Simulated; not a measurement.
# The vacancy V_Al in Al2O3 (R-3c) at charge +1

How does the lattice of Al2O3 (R-3c) respond to V_Al at charge +1, and which states lie at the filling edge? The model is a cell of 80 host atoms with 1 Al taken out.

Method: plane-wave PAW DFT, PBEsol; relaxation and single points of a defect supercell at fixed charge in a uniform background.

### Step 1. The structure

The cell holds 79 atoms: 31 Al and 48 O. Cell: a = 10.280 Å, b = 10.280 Å, c = 10.280 Å, α = 55.3°, β = 55.3°, γ = 55.3°. It derives from Al2O3 (space group R-3c). Nearest the centre at fractional (0.426, 0.426, 0.426): O25 at 1.86 Å, O19 at 1.86 Å, O48 at 1.86 Å, O17 at 1.97 Å, O24 at 1.97 Å, O46 at 1.97 Å, Al1 at 2.66 Å, Al32 at 2.80 Å. The cell carries charge +1.

Structure file:

```xyz
79
Lattice="4.7739 2.7562 8.6765 -4.7739 2.7562 8.6765 0.0000 -5.5124 8.6765" Properties=species:S:1:pos:R:3 pbc="T T T"
Al    0.0000    0.0000    8.4326
Al    0.0000    0.0000    1.9252
Al    0.0000    0.0000    4.5822
O     0.9268   -1.3781    5.4228
O     1.6569    0.1136    7.5920
O    -1.6569   -0.1136    5.4228
O     0.7301    1.4917    5.4228
O    -0.7301   -1.4917    7.5920
O    -0.9268    1.3781    7.5920
Al    0.0000   -2.7562   12.7708
Al    0.0000   -2.7562   15.4279
Al    0.0000   -2.7562    6.2634
Al    0.0000   -2.7562    8.9205
O     0.9268   -4.1343    9.7611
O     1.6569   -2.6426   11.9302
O    -1.6569   -2.8698    9.7611
O     0.7301   -1.2645    9.7611
O    -0.7301   -4.2479   11.9302
O    -0.9268   -1.3781   11.9302
Al   -2.3869    1.3781   12.7708
Al   -2.3869    1.3781   15.4279
Al   -2.3869    1.3781    6.2634
Al   -2.3869    1.3781    8.9205
O    -1.4601    0.0000    9.7611
O    -0.7301    1.4917   11.9302
O    -4.0438    1.2645    9.7611
O    -1.6569    2.8698    9.7611
O    -3.1170   -0.1136   11.9302
O    -3.3137    2.7562   11.9302
Al   -2.3869   -1.3781   17.1091
Al   -2.3869   -1.3781   19.7662
Al   -2.3869   -1.3781   10.6017
Al   -2.3869   -1.3781   13.2588
O    -1.4601   -2.7562   14.0994
O    -0.7301   -1.2645   16.2685
O    -4.0438   -1.4917   14.0994
O    -1.6569    0.1136   14.0994
O    -3.1170   -2.8698   16.2685
O    -3.3137    0.0000   16.2685
Al    2.3869    1.3781   12.7708
Al    2.3869    1.3781   15.4279
Al    2.3869    1.3781    6.2634
Al    2.3869    1.3781    8.9205
O     3.3137    0.0000    9.7611
O     4.0438    1.4917   11.9302
O     0.7301    1.2645    9.7611
O     3.1170    2.8698    9.7611
O     1.6569   -0.1136   11.9302
O     1.4601    2.7562   11.9302
Al    2.3869   -1.3781   17.1091
Al    2.3869   -1.3781   19.7662
Al    2.3869   -1.3781   10.6017
Al    2.3869   -1.3781   13.2588
O     3.3137   -2.7562   14.0994
O     4.0438   -1.2645   16.2685
O     0.7301   -1.4917   14.0994
O     3.1170    0.1136   14.0994
O     1.6569   -2.8698   16.2685
O     1.4601    0.0000   16.2685
Al    0.0000    2.7562   17.1091
Al    0.0000    2.7562   19.7662
Al    0.0000    2.7562   10.6017
Al    0.0000    2.7562   13.2588
O     0.9268    1.3781   14.0994
O     1.6569    2.8698   16.2685
O    -1.6569    2.6426   14.0994
O     0.7301    4.2479   14.0994
O    -0.7301    1.2645   16.2685
O    -0.9268    4.1343   16.2685
Al    0.0000    0.0000   21.4474
Al    0.0000    0.0000   24.1045
Al    0.0000    0.0000   14.9400
Al    0.0000    0.0000   17.5970
O     0.9268   -1.3781   18.4376
O     1.6569    0.1136   20.6068
O    -1.6569   -0.1136   18.4376
O     0.7301    1.4917   18.4376
O    -0.7301   -1.4917   20.6068
O    -0.9268    1.3781   20.6068
```

The host's dielectric constants go in as inputs: (3.30, 3.30, 3.26) for the electrons alone, (9.72, 9.72, 11.81) with the ions, from a response run on this crystal (DFPT, PBEsol) at that run's own cell.

The cell's shortest repeat is 9.5 Å.

The total moment is held at 2 μB.

### Step 2. Relaxation, PBEsol

Each atom starts 0.05 Å or so off its site in a random direction: a symmetric start keeps its symmetry, and would miss off-centre moves and Jahn–Teller distortions. Forces are taken at one point at (¼, ¼, ¼). The cell holds 1 electron fewer than the neutral one, with a uniform background that keeps it neutral on the whole. The moment is locked at 2 μB to get this spin state; other moments, where tried, are runs of their own.

Contents of qp1_M2.relax/input.yaml:

```yaml
crystal:
  lattice:
    - [2.38693371, 1.37809682, 4.33826903]
    - [-2.38693371, 1.37809682, 4.33826903]
    - [0.0, -2.75619364, 4.33826903]
  atoms:
    - { symbol: Al, position: [0.64792089, 0.64792089, 0.64792089] }
    - { symbol: Al, position: [0.85207911, 0.85207911, 0.85207911] }
    - { symbol: Al, position: [0.14792089, 0.14792089, 0.14792089] }
    - { symbol: Al, position: [0.35207911, 0.35207911, 0.35207911] }
    - { symbol: O, position: [0.44414023, 0.05585977, 0.75] }
    - { symbol: O, position: [0.94414023, 0.25, 0.55585977] }
    - { symbol: O, position: [0.05585977, 0.75, 0.44414023] }
    - { symbol: O, position: [0.75, 0.44414023, 0.05585977] }
    - { symbol: O, position: [0.25, 0.55585977, 0.94414023] }
    - { symbol: O, position: [0.55585977, 0.94414023, 0.25] }
  supercell: [2, 2, 2]
  defects: [{ vacancy: 1 }]
total_charge: 1
basis:
  ecutwfc: 420
  xc_grid: 2
hamiltonian:
  xc: pbesol
kpoints:
  mp_grid: { grid: [1, 1, 1], shift: [0.25, 0.25, 0.25] }
magnetization:
  spin_polarized: true
  initial_magnetization: 2
  spin_locking: { lock_magnetization: hard }
scf:
  occupations: { method: fixed }
  max_iter: 60
output:
  forces: true
  charged_corrections: { epsilon: [3.3, 3.3, 3.26], static_epsilon: [9.72, 9.72, 11.81] }
relax:
  f_tol: 0.02
  max_steps: 80
  random_displacement: { amplitude: 0.05, seed: 9093 }
checkpoint:
  write: "../qp1_M2.relax.run"
  compress: false
  write_wavefunctions: true
  write_every: 100000
```

Launch:

```console
$ dft run input.yaml --threads 8 --pin off --max-ram 22609MiB --backend cpu --events-out ev --progress --plain --runs-dir out
```

Numbers of over 12 decimals in the logs are rounded to 6 here.

Output:

```text
[... repeated set-up lines and file paths are left out, and long positions are rounded to six places ...]
Engine: dft, aarch64-unknown-linux-gnu
Pseudopotentials: kind: paw
Pseudopotential: Al, paw, valence charge 3, recommended cutoff 420 eV (normal), Al.paw
Pseudopotential: O, paw, valence charge 6, recommended cutoff 420 eV (normal), O.paw
Functional definition: PBEsol
  exchange = pbesol_x
  correlation = pbesol_c
Crystal: 79 atoms, lattice volume = 684.980 Å³
Basis set: ecut = 420 eV, 13367 PW (Γ), exchange–correlation on 144×144×144 points (8 copies of the dense FFT grid, shifted against one another)
Bands: 270, of which v1, the nominal top of the filled ones, is band 190 counted from 1 (189 counted from 0)
Symmetry: 1 space group operations
k-points: 1
Non-local potential: Al, projectors of the file, l = 0: 2, l = 1: 2, l = 2: 1
Non-local potential: O, projectors of the file, l = 0: 2, l = 1: 2, l = 2: 1
PAW form: soft (Blöchl's): semilocal exchange-correlation on the pseudo side does not see the compensation charge
PAW frozen core: Al, regenerated for the run's functional, and the local potential with it (the file was generated under x = pbe(κ = 0.804, μ = 0.219515), c = pbe(β = 0.066725))
PAW frozen core: O, regenerated for the run's functional, and the local potential with it (the file was generated under x = pbe(κ = 0.804, μ = 0.219515), c = pbe(β = 0.066725))
PAW one-centre angular grid: Al, 110 points (default); XC on 64 Gauss nodes
PAW one-centre angular grid: O, 110 points (default); XC on 64 Gauss nodes
Initial density: superposition of atomic densities (chi_scale 0.1, normalization cell, long waves kept (reshape's long-wave potential 0.24 eV rms))
Starting moments: Σ|m| = 2 μB on 79 of 79 sites
Initial wavefunctions: pseudopotential atomic-orbital guess
Functional: x = pbesol(κ = 0.804, μ = 0.123457), c = pbesol(β = 0.046)
SCF iter   1: F=—  HF=-43326.441247 eV  |F-HF|=—  |Δ(HF+E_count)|=         —  Δρ=6.50e-2 (↑6.10e-2 ↓6.50e-2)  dr2=1.03e2  dr2_m=9.91e-1  M=2.000 μB ∫|m|=2.032 μB  β_m=0.30  ethr=3.10e-3  ⟨swp⟩=5.0  Hψ=1636  notcnv=0  defer=154
preconditioner: auto → Resta (q_TF=auto, 2.473 Å⁻¹)  ε∞=3.4  [insulator: Δε(μ)=0.019 eV  Ē_g=17.986 eV  n_scr=174 (ndim 8)  ℏωp=27.7 eV  f_vac=0.000  ε∞_Penn≈3.4]
spin=Collinear: Resta preconditioning applied to the charge; magnetization (m = ρ↑ − ρ↓) channel mixes plain (no charge-response kernel on spin).
SCF iter   2: F=—  HF=-43306.637281 eV  |F-HF|=—  |Δ(HF+E_count)|=    1.98e1  Δρ=4.35e-2 (↑3.77e-2 ↓4.35e-2)  dr2=4.87e1  dr2_m=8.03e-1  M=2.000 μB ∫|m|=2.040 μB  β_m=0.38  ethr=3.10e-3  ⟨swp⟩=3.0  Hψ=921  notcnv=0  defer=156
SCF iter   3: F=—  HF=-43303.456427 eV  |F-HF|=—  |Δ(HF+E_count)|=    3.18e0  Δρ=4.07e-2 (↑3.08e-2 ↓4.07e-2)  dr2=3.78e1  dr2_m=6.53e-1  M=2.000 μB ∫|m|=2.086 μB  β_m=0.34  ethr=3.10e-3  ⟨swp⟩=3.0  Hψ=947  notcnv=0  defer=155
SCF iter   4: F=—  HF=-43300.576936 eV  |F-HF|=—  |Δ(HF+E_count)|=    2.88e0  Δρ=2.74e-2 (↑2.62e-2 ↓2.74e-2)  dr2=1.86e1  dr2_m=2.37e-1  M=2.000 μB ∫|m|=2.105 μB  β_m=0.36  ethr=3.10e-3  ⟨swp⟩=2.5  Hψ=772  notcnv=0  defer=155
SCF iter   5: F=—  HF=-43299.141641 eV  |F-HF|=—  |Δ(HF+E_count)|=    1.44e0  Δρ=2.10e-2 (↑1.55e-2 ↓2.10e-2)  dr2=8.45e0  dr2_m=3.01e-1  M=2.000 μB ∫|m|=2.425 μB  β_m=0.47  ethr=3.10e-3  ⟨swp⟩=2.0  Hψ=559  notcnv=0  defer=156
SCF iter   6: F=—  HF=-43299.616086 eV  |F-HF|=—  |Δ(HF+E_count)|=   4.74e-1  Δρ=3.59e-2 (↑1.90e-2 ↓3.59e-2)  dr2=1.95e1  dr2_m=1.37e0  M=2.000 μB ∫|m|=2.205 μB  β_m=0.29  ethr=2.22e-3  ⟨swp⟩=3.0  Hψ=686  notcnv=0  defer=155  recentre
SCF iter   7: F=—  HF=-43298.224273 eV  |F-HF|=—  |Δ(HF+E_count)|=    1.39e0  Δρ=1.27e-2 (↑1.26e-2 ↓1.27e-2)  dr2=2.19e0  dr2_m=5.10e-1  M=2.000 μB ∫|m|=3.189 μB  β_m=0.40  ethr=2.22e-3  ⟨swp⟩=2.0  Hψ=566  notcnv=0  defer=155
SCF iter   8: F=—  HF=-43298.204753 eV  |F-HF|=—  |Δ(HF+E_count)|=   1.95e-2  Δρ=1.02e-2 (↑7.09e-3 ↓1.02e-2)  dr2=8.93e-1  dr2_m=2.97e-1  M=2.000 μB ∫|m|=3.264 μB  β_m=0.64  ethr=5.77e-4  ⟨swp⟩=2.0  Hψ=476  notcnv=0  defer=156
SCF iter   9: F=—  HF=-43298.619949 eV  |F-HF|=—  |Δ(HF+E_count)|=   4.15e-1  Δρ=1.99e-2 (↑7.60e-3 ↓1.99e-2)  dr2=5.16e0  dr2_m=5.82e-1  M=2.000 μB ∫|m|=3.420 μB  β_m=0.46  ethr=2.35e-4  ⟨swp⟩=3.0  Hψ=685  notcnv=0  defer=156  recentre
SCF iter  10: F=—  HF=-43298.330144 eV  |F-HF|=—  |Δ(HF+E_count)|=   2.90e-1  Δρ=7.88e-3 (↑6.00e-3 ↓7.88e-3)  dr2=7.44e-1  dr2_m=1.68e-1  M=2.000 μB ∫|m|=3.531 μB  β_m=0.44  ethr=2.35e-4  ⟨swp⟩=2.5  Hψ=788  notcnv=0  defer=156
SCF iter  11: F=—  HF=-43298.327698 eV  |F-HF|=—  |Δ(HF+E_count)|=   2.45e-3  Δρ=8.64e-3 (↑4.53e-3 ↓8.64e-3)  dr2=9.21e-1  dr2_m=1.01e-1  M=2.000 μB ∫|m|=3.583 μB  β_m=0.36  ethr=1.96e-4  ⟨swp⟩=2.0  Hψ=477  notcnv=0  defer=156
SCF iter  12: F=—  HF=-43298.325795 eV  |F-HF|=—  |Δ(HF+E_count)|=   1.90e-3  Δρ=1.32e-2 (↑2.13e-3 ↓1.32e-2)  dr2=1.25e0  dr2_m=3.17e-1  M=2.000 μB ∫|m|=3.555 μB  β_m=0.32  ethr=1.96e-4  ⟨swp⟩=2.0  Hψ=393  notcnv=0  defer=156
SCF iter  13: F=—  HF=-43298.317308 eV  |F-HF|=—  |Δ(HF+E_count)|=   8.49e-3  Δρ=1.18e-2 (↑1.43e-3 ↓1.18e-2)  dr2=9.94e-1  dr2_m=2.49e-1  M=2.000 μB ∫|m|=3.559 μB  β_m=0.53  ethr=1.96e-4  ⟨swp⟩=1.5  Hψ=389  notcnv=0  defer=153
SCF iter  14: F=—  HF=-43298.345989 eV  |F-HF|=—  |Δ(HF+E_count)|=   2.87e-2  Δρ=1.02e-2 (↑2.02e-3 ↓1.02e-2)  dr2=1.15e0  dr2_m=1.34e-1  M=2.000 μB ∫|m|=3.576 μB  β_m=0.36  ethr=1.96e-4  ⟨swp⟩=2.0  Hψ=398  notcnv=0  defer=155
SCF iter  15: F=—  HF=-43298.312094 eV  |F-HF|=—  |Δ(HF+E_count)|=   3.39e-2  Δρ=3.28e-3 (↑1.19e-3 ↓3.28e-3)  dr2=8.63e-2  dr2_m=1.60e-2  M=2.000 μB ∫|m|=3.542 μB  β_m=0.51  ethr=1.96e-4  ⟨swp⟩=1.5  Hψ=390  notcnv=0  defer=154
SCF iter  16: F=—  HF=-43298.315194 eV  |F-HF|=—  |Δ(HF+E_count)|=   3.10e-3  Δρ=6.67e-3 (↑7.34e-4 ↓6.67e-3)  dr2=3.23e-1  dr2_m=7.34e-2  M=2.000 μB ∫|m|=3.548 μB  β_m=0.57  ethr=2.27e-5  ⟨swp⟩=2.0  Hψ=477  notcnv=0  defer=155  recentre
SCF iter  17: F=—  HF=-43298.318879 eV  |F-HF|=—  |Δ(HF+E_count)|=   3.68e-3  Δρ=6.41e-3 (↑9.64e-4 ↓6.41e-3)  dr2=3.30e-1  dr2_m=6.45e-2  M=2.000 μB ∫|m|=3.573 μB  β_m=0.33  ethr=2.27e-5  ⟨swp⟩=2.0  Hψ=421  notcnv=0  defer=156
SCF iter  18: F=—  HF=-43298.311558 eV  |F-HF|=—  |Δ(HF+E_count)|=   7.32e-3  Δρ=2.31e-3 (↑3.73e-4 ↓2.31e-3)  dr2=3.10e-2  dr2_m=8.60e-3  M=2.000 μB ∫|m|=3.547 μB  β_m=0.33  ethr=2.27e-5  ⟨swp⟩=2.0  Hψ=397  notcnv=0  defer=156
SCF iter  19: F=—  HF=-43298.310904 eV  |F-HF|=—  |Δ(HF+E_count)|=   6.54e-4  Δρ=1.63e-3 (↑2.27e-4 ↓1.63e-3)  dr2=1.60e-2  dr2_m=4.52e-3  M=2.000 μB ∫|m|=3.539 μB  β_m=0.51  ethr=8.15e-6  ⟨swp⟩=2.0  Hψ=411  notcnv=0  defer=155
[...]
relax step   9: F+E_penalty+E_count = -43301.01933226 eV  Δ(F+E_penalty+E_count) = -6.624e-8 eV  max|allowed force component| = 1.643e-2 eV/Å  Δτ_max = 0.0000 Å  (6 SCF iters, accepted)
SCF iter   1: F=—  HF=-43301.019084 eV  |F-HF|=—  |Δ(HF+E_count)|=         —  Δρ=4.19e-4 (↑1.75e-4 ↓4.19e-4)  dr2=1.84e-3  dr2_m=3.08e-4  M=2.000 μB ∫|m|=3.767 μB  β_m=0.30  ethr=9.83e-6  ⟨swp⟩=4.0  Hψ=676  notcnv=0  defer=156
SCF iter   2: F=—  HF=-43301.020034 eV  |F-HF|=—  |Δ(HF+E_count)|=   9.50e-4  Δρ=2.55e-3 (↑1.33e-4 ↓2.55e-3)  dr2=6.07e-2  dr2_m=9.63e-3  M=2.000 μB ∫|m|=3.765 μB  β_m=0.30  ethr=4.86e-7  ⟨swp⟩=2.0  Hψ=566  notcnv=0  defer=152
SCF iter   3: F=—  HF=-43301.019049 eV  |F-HF|=—  |Δ(HF+E_count)|=   9.85e-4  Δρ=3.16e-4 (↑7.08e-5 ↓3.16e-4)  dr2=9.07e-4  dr2_m=1.59e-4  M=2.000 μB ∫|m|=3.764 μB  β_m=0.28  ethr=4.86e-7  ⟨swp⟩=2.0  Hψ=598  notcnv=0  defer=152
SCF iter   4: F=—  HF=-43301.019031 eV  |F-HF|=—  |Δ(HF+E_count)|=   1.76e-5  Δρ=6.50e-5 (↑5.96e-5 ↓6.50e-5)  dr2=5.33e-5  dr2_m=1.30e-5  M=2.000 μB ∫|m|=3.765 μB  β_m=0.30  ethr=2.39e-7  ⟨swp⟩=1.0  Hψ=388  notcnv=0  defer=152
SCF iter   5: F=—  HF=-43301.019527 eV  |F-HF|=—  |Δ(HF+E_count)|=   4.96e-4  Δρ=4.39e-5 (↑1.75e-5 ↓4.39e-5)  dr2=2.01e-5  dr2_m=3.20e-6  M=2.000 μB ∫|m|=3.765 μB  β_m=0.26  ethr=1.40e-8  ⟨swp⟩=2.0  Hψ=640  notcnv=0  defer=152
SCF iter   6: F=—  HF=-43301.019526 eV  |F-HF|=—  |Δ(HF+E_count)|=   8.02e-7  Δρ=1.20e-5 (↑8.81e-6 ↓1.20e-5)  dr2=1.59e-6  dr2_m=1.61e-7  M=2.000 μB ∫|m|=3.765 μB  β_m=0.29  ethr=5.29e-9  ⟨swp⟩=1.5  Hψ=389  notcnv=0  defer=152
SCF iter   7: F=—  HF=-43301.019526 eV  |F-HF|=—  |Δ(HF+E_count)|=   1.39e-7  Δρ=6.25e-6 (↑4.96e-6 ↓6.25e-6)  dr2=3.83e-7  dr2_m=6.21e-8  M=2.000 μB ∫|m|=3.765 μB  β_m=0.35  ethr=4.19e-10  ⟨swp⟩=2.0  Hψ=691  notcnv=0  defer=152
SCF iter   8: F=—  HF=-43301.019526 eV  |F-HF|=—  |Δ(HF+E_count)|=   1.55e-8  Δρ=3.41e-6 (↑2.62e-6 ↓3.41e-6)  dr2=1.66e-7  dr2_m=2.09e-8  M=2.000 μB ∫|m|=3.765 μB  β_m=0.36  ethr=2.63e-11  ⟨swp⟩=3.0  Hψ=1295  notcnv=0
iter 9 did not close the SCF: its close was put off for a magnetic moment that had not settled (scf_convergence_deferred on its scf_iter line)
SCF iter   9: F=-43301.019526 eV  HF=-43301.019526 eV  |F-HF|=5.18e-8  |Δ(HF+E_count)|=   2.98e-9  Δρ=2.34e-6 (↑1.47e-6 ↓2.34e-6)  dr2=7.04e-8  dr2_m=9.49e-9  M=2.000 μB ∫|m|=3.765 μB  β_m=0.31  ethr=2.63e-11  ⟨swp⟩=3.0  Hψ=1182  notcnv=0
SCF iter  10: F=-43301.019526 eV  HF=-43301.019526 eV  |F-HF|=7.20e-10  |Δ(HF+E_count)|=   3.31e-9  Δρ=5.94e-7 (↑5.94e-7 ↓5.91e-7)  dr2=3.49e-9  dr2_m=9.00e-10  M=2.000 μB ∫|m|=3.765 μB  ethr=1.85e-11  ⟨swp⟩=2.0  Hψ=1151  notcnv=0
SCF 10 converged in 10 iterations: F = -43301.019526 eV  dr2 = 3.49e-9
relax step  10: F+E_penalty+E_count = -43301.01952623 eV  Δ(F+E_penalty+E_count) = -1.940e-4 eV  max|allowed force component| = 9.700e-3 eV/Å  Δτ_max = 0.0017 Å  (10 SCF iters, accepted)
NSCF: frozen V_eff on 1 k-points
the band table was solved once a step of the walk had ended and its energy, with any forces and stress, was formed, with the checks that follow a solve (2838 applications of the Hamiltonian). They found nothing against the state; [...]
SCF converged after 10 iterations
Stability checked in part: among states of this total moment the steps that led to this state did not find it unstable. No probe was made; neither looks for a lower state of another moment (fixed_total_moment; see scf.lower_state_search)
Magnetization: 2.0000 μB (191.0000 up, 189.0000 down)
Absolute magnetization: 3.7813 μB (∫|ρ↑−ρ↓|, with the PAW one-centre terms)
Spin contamination: 0.9811 ħ² per cell (⟨S²⟩ above its minimum at these occupations)
Per-site moments (μB) at R_I (Å): [(-0.000320586, 0.779126), (-0.000169678, 0.768057), (9.585977889119883e-7, 0.765250), [... 76 left out ...]
Free energy (F): -43301.019526 eV
Harris-Foulkes:  -43301.019526 eV  (|F-HF|=7.20e-10)
Internal energy: -43301.019526 eV  (E = F + TS)
E sigma→0 (E₀):  -43301.019526 eV
Fermi energy:    7.356513 (↑ 7.141972, ↓ 7.376068) eV
--- Per-component energies (eV) ---
  E_band       = 329.153515
  E_kinetic    = 9364.487874
  E_local      = -16071.273492  (includes V_loc(G=0)·N_el)
  E_nonlocal   = 2604.998376
  E_hartree    = 5885.911498
  E_xc         = -4787.415782
  E_vxc        = -5485.202407  (∫ρ·V_xc dr)
  E_paw        = -21435.344425  (= ΣΔE_a)
  E_vpaw       = -1855.800180  (= ΣTr[D̂ρ^β])
  E_aug_tail   = 0.120518  (compensation charges beyond the density's cutoff)
  E_ewald      = -18864.791223
  E_core_change = 2.287129  (= ΣΔE_core)
  E_smearing   = -0.000000  (= −TS)
  E_closure    = -0.000000  (closes the sum)
  E_deformation_potential = 18.217051  (in the stress; not in F)
  Σ components = -43301.019526   (vs F -43301.019526, Δ=0.00e0)
--- Forces (eV/Å), atoms counted from 1 ---
  atom   1  Al     0.00341258    -0.00765477    -0.00970051
  atom   2  Al     0.00032670    -0.00018805    -0.00118544
  [... 14 atoms left out ...]
  atom  17  O      0.00262526     0.00354479     0.00106990
  [... 1 atom left out ...]
  atom  19  O     -0.00368193     0.00667640    -0.00493169
  [... 4 atoms left out ...]
  atom  24  O      0.00244682     0.00184951     0.00155422
  atom  25  O      0.00188133     0.00286851    -0.00141525
  [... 6 atoms left out ...]
  atom  32  Al    -0.00195930    -0.00025403    -0.00002459
  [... 13 atoms left out ...]
  atom  46  O      0.00518672     0.00173472    -0.00358598
  [... 1 atom left out ...]
  atom  48  O     -0.00393884    -0.00263977    -0.00554780
  [... 3 atoms left out ...]
  atom  52  Al     0.00160484    -0.00168364     0.00199328
  [... 9 atoms left out ...]
  atom  62  Al    -0.00425050     0.00348260     0.00053421
  [... 17 atoms left out ...]
  max |Σ_I F_I| component: 1.53e-5 eV/Å
--- Charged-cell corrections in eV (Makov–Payne, q = +1.000 e, ε = [9.720, 9.720, 11.810]) ---
  F (periodic)     = -43301.019526  (uncorrected; the corrections below are reported, never added to it)
  E_corr1          = +0.227441  (monopole, q²α_M/2ε̄L, of the cell on which ε is isotropic)
  F Makov-Payne    = -43300.792085  (F + E_corr1; no measured alignment; for a localised charge, not one spread in a band: unchecked)
  no potential alignment in this run, which stands beside a crystal: run the host's input off dft write-host-input, and read the two finished runs by dft place-levels (neither reads a slab, a wire or a sheet, whose cell leaves a vacuum)
--- Band table (eV) ---
  k-point 0 ↑: bands = ["-11.8604", "-11.3490", "-10.9596", "-10.9128", [... 262 left out ...] "20.2892", "20.3198", "20.4146", "20.4301"]
  k-point 0 ↓: bands = ["-11.8272", "-11.3072", "-10.9494", "-10.8568", [... 262 left out ...] "20.3119", "20.3463", "20.4280", "20.4457"]
--- Relaxed structure (10 steps of the walk, 8 accepted, 0 SCFs on fresh bases) ---
  F+E_penalty+E_count = -43301.01952623 eV   max|allowed force component| = 9.700e-3 eV/Å
  atoms:
    - { symbol: Al, position: [0.326199, 0.327627, 0.324281] }
    - { symbol: Al, position: [0.073694, 0.074020, 0.074870] }
    [... 14 atoms left out ...]
    - { symbol: O, position: [0.372080, 0.202215, 0.531388] }
    [... 1 atom left out ...]
    - { symbol: O, position: [0.262297, 0.474738, 0.641172] }
    [... 4 atoms left out ...]
    - { symbol: O, position: [0.210870, 0.527175, 0.371937] }
    - { symbol: O, position: [0.475949, 0.642792, 0.259753] }
    [... 6 atoms left out ...]
    - { symbol: Al, position: [0.084347, 0.571270, 0.567309] }
    [... 13 atoms left out ...]
    - { symbol: O, position: [0.528658, 0.372587, 0.206225] }
    [... 1 atom left out ...]
    - { symbol: O, position: [0.640397, 0.261180, 0.476443] }
    [... 3 atoms left out ...]
    - { symbol: Al, position: [0.570884, 0.080088, 0.573117] }
    [... 9 atoms left out ...]
    - { symbol: Al, position: [0.571406, 0.567883, 0.082777] }
    [... 17 atoms left out ...]
```

The job ended after 2.2 min (8 threads of Arm Neoverse V2, shared host; peak memory 2.3 GiB).

Relaxation path:

| step | energy less that of the first step (eV) | largest force component (eV/Å) |
| --- | --- | --- |
| 1 | 0.0000 | 1.7751 |
| 2 | -1.7044 | 0.9544 |
| 3 | -2.6680 | 0.2156 |
| 4 | -2.6217 | 0.5089 |
| 5 | -2.6995 | 0.1163 |
| 6 | -2.6750 | 0.2565 |
| 7 | -2.7064 | 0.0613 |
| 8 | -2.7077 | 0.0166 |
| 9 | -2.7077 | 0.0164 |
| 10 | -2.7079 | 0.0097 |

Relaxation steps 4, 6 were tried and not accepted.

The atoms that moved most (Å, from the sites as typed, ahead of the random displacement, the mean shift of all atoms taken out):

| atom | dx | dy | dz | length |
| --- | --- | --- | --- | --- |
| O17 | 0.081 | -0.080 | -0.167 | 0.202 |
| O25 | -0.067 | 0.162 | 0.031 | 0.178 |
| O46 | 0.015 | 0.085 | -0.152 | 0.174 |
| O48 | 0.153 | -0.026 | 0.027 | 0.158 |
| O19 | -0.088 | -0.123 | 0.028 | 0.153 |
| O24 | -0.050 | -0.014 | -0.130 | 0.140 |
| Al32 | 0.062 | 0.060 | 0.010 | 0.087 |
| Al13 | -0.049 | -0.056 | -0.026 | 0.079 |

The largest force component ends at 0.0097 eV/Å, within the tolerance of 0.02 eV/Å. The energy fell by 2.71 eV, counted from the randomly displaced start.

Neighbours of the ideal centre at the end:

| atom | distance (Å) |
| --- | --- |
| O19 | 2.010 |
| O48 | 2.012 |
| O25 | 2.030 |
| O24 | 2.100 |
| O46 | 2.136 |
| O17 | 2.170 |
| Al1 | 2.603 |
| Al32 | 2.716 |
| Al62 | 2.728 |
| Al52 | 2.752 |

[end of part 1 of 2]

[Logs are printed without paths, hosts, clocks, repeated set-up lines and the standing remarks that a program may print on its own settings, such as how far it seeks lower states.]

[Hosts, paths, dates, database ids (printed as entryN), source tags and the programs' standing remarks are cut or masked in the printed files.]

[A defect's name tells the site on which it was built; relaxed atoms can leave that site.]

[For some hosts the program warned that the k-mesh of the response run may be too coarse for force constants and the static dielectric constant; such warnings are not shown here.]
